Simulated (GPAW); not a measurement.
# Energy-loss spectra of Al at finite momentum

Wanted: the plasmon energy of Al and how it moves with q.

Method: DFT, PBE, plane-wave PAW (GPAW data sets), scalar-relativistic, RPA, finite momentum transfer, in GPAW 26.7.0.

Report form: the programs' logs are mostly left out.

**1. The starting structure**

The structure is cubic, space group Fm-3m (No. 225). The conventional cell has a = 4.050 Å, b = 4.050 Å, c = 4.050 Å, α = 90.00°, β = 90.00°, γ = 90.00°. Al has 12 Al at 2.86 Å nearest.

**2. Ground state**

First the ground state: is it a metal or has it a gap?

This step: DFT, PBE, plane-wave PAW (GPAW data sets), scalar-relativistic, ground state (GPAW 26.7.0).

File gs.py:

```python
from ase import Atoms
from ase.dft.bandgap import bandgap
from gpaw import GPAW, PW, FermiDirac

atoms = Atoms(['Al'],
              cell=[[0.000000000000, 2.024805000000, 2.024805000000],
                    [2.024805000000, 0.000000000000, 2.024805000000],
                    [2.024805000000, 2.024805000000, 0.000000000000]],
              scaled_positions=[[0.000000000000, 0.000000000000, 0.000000000000]],
              pbc=[True, True, True])
atoms.calc = GPAW(mode=PW(500), xc='PBE', kpts={'size': (11, 11, 11), 'gamma': True},
                  occupations=FermiDirac(0.05), maxiter=150, txt='gs.txt')
print('energy (eV)', atoms.get_potential_energy())
print('Fermi level (eV)', atoms.calc.get_fermi_level())
print('valence electrons', atoms.calc.get_number_of_electrons())
print('gap (eV)', bandgap(atoms.calc, output=None)[0])
print('direct gap (eV)', bandgap(atoms.calc, direct=True, output=None)[0])
atoms.calc.write('gs.gpw')
```

Launch:

```bash
$ OMP_NUM_THREADS=1 python gs.py
```

Wall time 3.3 s (1 thread of Arm Neoverse V1, shared host); peak memory 0.12 GiB.

Numbers from this step:

```
energy       : -3.745 eV
Fermi energy : 7.112 eV
electrons    : 3
```

There are states at the Fermi level within the smearing, so the occupations stay smeared.

**3. Bands for the response**

At the fixed density, many empty bands are solved on the mesh of the response, since the spectrum sums over them.

This step: DFT, PBE, plane-wave PAW (GPAW data sets), scalar-relativistic, bands at fixed density (GPAW 26.7.0).

File nscf.py:

```python
from ase.dft.bandgap import bandgap
from gpaw import GPAW, FermiDirac

calc = GPAW('gs.gpw').fixed_density(kpts={'size': (20, 20, 20), 'gamma': True}, nbands=25, convergence={'bands': 19},
                                    occupations=FermiDirac(0.05), txt='nscf.txt')
print('gap (eV)', bandgap(calc, output=None)[0])
print('direct gap (eV)', bandgap(calc, direct=True, output=None)[0])
print('top band over the Fermi level (eV)', min(calc.get_eigenvalues(kpt=k)[18] for k in range(len(calc.get_ibz_k_points()))) - calc.get_fermi_level())
calc.write('full.gpw', mode='all')
```

Launch:

```bash
$ OMP_NUM_THREADS=1 python nscf.py
```

Wall time 40 s (1 thread); peak memory 0.18 GiB.

**4. Loss at finite momentum**

The inverse dielectric function at finite momentum is what electrons and inelastic X-rays measure.

This step: DFT, PBE, plane-wave PAW (GPAW data sets), scalar-relativistic, RPA, finite momentum transfer (GPAW 26.7.0).

File eels.py:

```python
import numpy as np
from gpaw.response.df import DielectricFunction

df = DielectricFunction('full.gpw', frequencies={'type': 'nonlinear', 'domega0': 0.03, 'omega2': 8},
                        ecut=60,
                        eta=0.2,
                        nbands=19,
                        txt='df.txt')
for i, q_c in enumerate([[0.0500000000, 0.0000000000, 0.0000000000], [0.1000000000, 0.0000000000, 0.0000000000], [0.1500000000, 0.0000000000, 0.0000000000], [0.2000000000, 0.0000000000, 0.0000000000], [0.2500000000, 0.0000000000, 0.0000000000], [0.3000000000, 0.0000000000, 0.0000000000], [0.3500000000, 0.0000000000, 0.0000000000]]):
    df.get_eels_spectrum(xc='RPA', q_c=np.array(q_c), filename=f'eels_{i}.csv')
```

Launch:

```bash
$ OMP_NUM_THREADS=1 python eels.py
```

The job ended after 74 s (1 thread; peak memory 0.17 GiB).

Read-outs, printed or worked out from the files:

| Item | Value |
| --- | --- |
| centre of weight of the strongest loss peak in the window | 15.25 eV |

The loss function −Im 1/ε(q,E) has structure finer than the step of the table below, so its rows give means over 2 eV, whole bins alone (the curve runs from 0 to 36 eV). Peaks (eV: height): q = 0.13 Å⁻¹ 15.3: 16.5; q = 0.27 Å⁻¹ 15.4: 17.7; q = 0.40 Å⁻¹ 15.7: 16.2; q = 0.54 Å⁻¹ 16.0: 15.3; q = 0.67 Å⁻¹ 16.6: 13.1.

The momentum lies along (-0.58, 0.58, 0.58); sum at mesh points, not converged in k. Loss function −Im 1/ε(q,E) against energy loss; means over each step:

```csv
energy loss (eV),q = 0.13 Å⁻¹,q = 0.27 Å⁻¹,q = 0.40 Å⁻¹,q = 0.54 Å⁻¹,q = 0.67 Å⁻¹,q = 0.81 Å⁻¹,q = 0.94 Å⁻¹
2,0.00894,0.0162,0.0234,0.0293,0.0347,0.0383,0.0403
4,0.0169,0.0185,0.0367,0.0545,0.0660,0.0727,0.0793
6,0.0289,0.0276,0.0300,0.0610,0.0872,0.109,0.122
8,0.0487,0.0464,0.0426,0.0459,0.101,0.138,0.163
10,0.0988,0.0928,0.0833,0.0787,0.0857,0.169,0.222
12,0.291,0.265,0.244,0.204,0.173,0.171,0.275
14,3.33,2.37,1.56,0.942,0.573,0.378,0.334
16,6.94,7.71,8.13,8.03,6.70,3.05,1.12
18,0.484,0.545,0.716,1.10,2.29,5.39,6.00
20,0.154,0.172,0.196,0.242,0.331,0.525,1.17
22,0.0856,0.0879,0.0975,0.113,0.141,0.182,0.267
24,0.0560,0.0584,0.0639,0.0711,0.0826,0.0994,0.130
26,0.0384,0.0418,0.0456,0.0503,0.0566,0.0676,0.0812
28,0.0320,0.0336,0.0364,0.0400,0.0439,0.0454,0.0499
30,0.0285,0.0288,0.0281,0.0265,0.0265,0.0287,0.0328
32,0.0225,0.0217,0.0213,0.0215,0.0218,0.0227,0.0242
34,0.0195,0.0195,0.0204,0.0200,0.0198,0.0199,0.0222
```

**5. Loss with ALDA**

ALDA on top of RPA lets exchange and correlation respond too.

This step: DFT, PBE, plane-wave PAW (GPAW data sets), scalar-relativistic, linear-response TDDFT with the ALDA kernel, finite momentum transfer (GPAW 26.7.0).

eels.py, as its differences from that of step 4:

```diff
@@ -9,2 +9,2 @@
 for i, q_c in enumerate([[0.0500000000, 0.0000000000, 0.0000000000], [0.1000000000, 0.0000000000, 0.0000000000], [0.1500000000, 0.0000000000, 0.0000000000], [0.2000000000, 0.0000000000, 0.0000000000], [0.2500000000, 0.0000000000, 0.0000000000], [0.3000000000, 0.0000000000, 0.0000000000], [0.3500000000, 0.0000000000, 0.0000000000]]):
-    df.get_eels_spectrum(xc='RPA', q_c=np.array(q_c), filename=f'eels_{i}.csv')
+    df.get_eels_spectrum(xc='ALDA', q_c=np.array(q_c), filename=f'eels_{i}.csv')
```

Launch:

```bash
$ OMP_NUM_THREADS=1 python eels.py
```

Elapsed: 75 s, on 1 thread; peak memory 0.24 GiB.

The loss function −Im 1/ε(q,E) has structure finer than the step of the table below, so its rows give means over 1 eV, whole bins alone (the curve runs from 0 to 36 eV). Peaks (eV: height): q = 0.13 Å⁻¹ 15.3: 16.8; q = 0.27 Å⁻¹ 15.3: 18.0; q = 0.40 Å⁻¹ 15.6: 16.3; q = 0.54 Å⁻¹ 15.9: 15.6; q = 0.67 Å⁻¹ 16.3: 13.4.

The momentum lies along (-0.58, 0.58, 0.58); sum at mesh points, not converged in k. Loss function −Im 1/ε(q,E) against energy loss; means over each step:

```csv
energy loss (eV),q = 0.13 Å⁻¹,q = 0.27 Å⁻¹,q = 0.40 Å⁻¹,q = 0.54 Å⁻¹,q = 0.67 Å⁻¹,q = 0.81 Å⁻¹,q = 0.94 Å⁻¹
1,0.00528,0.00882,0.0124,0.0161,0.0183,0.0185,0.0180
2,0.00902,0.0171,0.0240,0.0303,0.0371,0.0437,0.0470
3,0.0126,0.0191,0.0342,0.0439,0.0528,0.0616,0.0700
4,0.0160,0.0178,0.0390,0.0586,0.0689,0.0787,0.0876
5,0.0221,0.0219,0.0340,0.0627,0.0890,0.105,0.113
6,0.0278,0.0265,0.0287,0.0648,0.0922,0.118,0.143
7,0.0358,0.0350,0.0340,0.0575,0.102,0.134,0.158
8,0.0491,0.0462,0.0429,0.0441,0.111,0.153,0.186
9,0.0641,0.0621,0.0576,0.0551,0.0996,0.178,0.218
10,0.0959,0.0902,0.0837,0.0829,0.0893,0.194,0.258
11,0.151,0.141,0.133,0.126,0.118,0.187,0.296
12,0.260,0.245,0.241,0.214,0.194,0.188,0.331
13,0.573,0.561,0.471,0.389,0.314,0.264,0.321
14,2.04,1.67,1.29,0.952,0.637,0.444,0.415
15,12.1,10.6,7.17,3.76,1.89,1.06,0.746
16,5.54,6.78,9.81,11.7,9.23,3.67,1.36
17,1.00,1.31,1.67,2.80,6.00,9.56,4.81
18,0.458,0.473,0.589,0.786,1.26,2.78,7.37
19,0.242,0.257,0.297,0.368,0.517,0.862,1.92
20,0.147,0.166,0.181,0.218,0.279,0.397,0.735
21,0.112,0.114,0.127,0.145,0.177,0.240,0.335
22,0.0849,0.0866,0.0953,0.108,0.132,0.162,0.232
23,0.0676,0.0716,0.0756,0.0874,0.100,0.123,0.154
24,0.0573,0.0584,0.0629,0.0695,0.0793,0.0920,0.117
25,0.0443,0.0475,0.0527,0.0563,0.0621,0.0732,0.0915
26,0.0375,0.0411,0.0442,0.0487,0.0548,0.0621,0.0710
27,0.0342,0.0356,0.0393,0.0425,0.0471,0.0535,0.0555
28,0.0307,0.0327,0.0339,0.0369,0.0394,0.0383,0.0440
29,0.0282,0.0289,0.0298,0.0300,0.0292,0.0325,0.0361
30,0.0263,0.0263,0.0252,0.0232,0.0242,0.0262,0.0303
31,0.0235,0.0221,0.0208,0.0211,0.0213,0.0228,0.0267
32,0.0200,0.0195,0.0197,0.0201,0.0206,0.0216,0.0221
33,0.0176,0.0181,0.0191,0.0203,0.0208,0.0202,0.0236
34,0.0188,0.0182,0.0191,0.0192,0.0186,0.0199,0.0212
35,0.0189,0.0195,0.0185,0.0180,0.0179,0.0184,0.0216
```

The centre of weight of the strongest loss peak stays at 15.3 eV, at about the same cost with the bands' step included (this step alone took 75 s, against 74 s).

**6. What came out**

```json
{
 "centre of weight of the strongest loss peak in the window (loss at finite momentum, q = 0.13 per Å)": "15.3 eV",
 "centre of weight of the strongest loss peak in the window (loss with ALDA, q = 0.13 per Å)": "15.3 eV"
}
```

In words: The centre of weight of the loss peak changes by under 1 % in “loss with ALDA”. At q = 0.13 Å⁻¹ the loss function has distinct maxima near 15.3 eV. Loss at finite momentum: the centre of weight of the main loss peak, taken over the points above half height, moves from 15.3 eV at q = 0.13 Å⁻¹ to 18.1 eV at 0.94 Å⁻¹. Loss with ALDA: the centre of weight of the main loss peak, taken over the points above half height, moves from 15.3 eV at q = 0.13 Å⁻¹ to 17.7 eV at 0.94 Å⁻¹. Heights and fine structure depend on the k-mesh and the broadening typed. The window ends at 36 eV, and stronger loss can lie above it. 

[Machine, clock and banner lines and Python warnings are left out of the logs.]

[Logs are printed without paths, hosts, clocks, repeated set-up lines and the standing remarks that a program may print on its own settings, such as how far it seeks lower states.]

[Hosts, paths, dates, database ids (printed as entryN), source tags and the programs' standing remarks are cut or masked in the printed files.]
